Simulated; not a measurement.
Records of electronic-structure calculations.

### Y11Sn10 (I4/mmm): relaxation for a chemical potential

The cell holds 42 atoms: 22 Y and 20 Sn. Its edges and angles: a = 11.708 Å, b = 11.708 Å, c = 11.708 Å, α = 121.2°, β = 121.2°, γ = 88.0°.

```yaml
method: plane-wave PAW DFT, PBEsol; relaxation of a reference phase for chemical potentials; PAW set soft_1
program: unnamed code
settings: cutoff 420 eV, 5×5×5 k-mesh, smearing width 0.05 eV, PAW set soft 1
cost: 1 run, 32 min in all on 4 threads of Arm Neoverse N1, shared host (the runs of this entry)
notes: The program’s warnings: slots ram shed.
formation_energy_from_y_hcp_and_sn_alpha_sn_diamond: -0.856 eV/atom
volume_per_atom_start_and_end: 27.58 and 26.53 Å³
cell_vectors_at_the_end_lengths: 11.708, 11.708, 11.708 Å
```

The cell shrank by 3.8 % in volume. First to last step the energy falls by 0.376 eV, across changes of basis; the largest move, 0.06 Å, is that of Sn27 and 3 other atoms alike.

[Logs are printed without paths, hosts, clocks, repeated set-up lines and the standing remarks that a program may print on its own settings, such as how far it seeks lower states.]

[Hosts, paths, dates, database ids (printed as entryN), source tags and the programs' standing remarks are cut or masked in the printed files.]
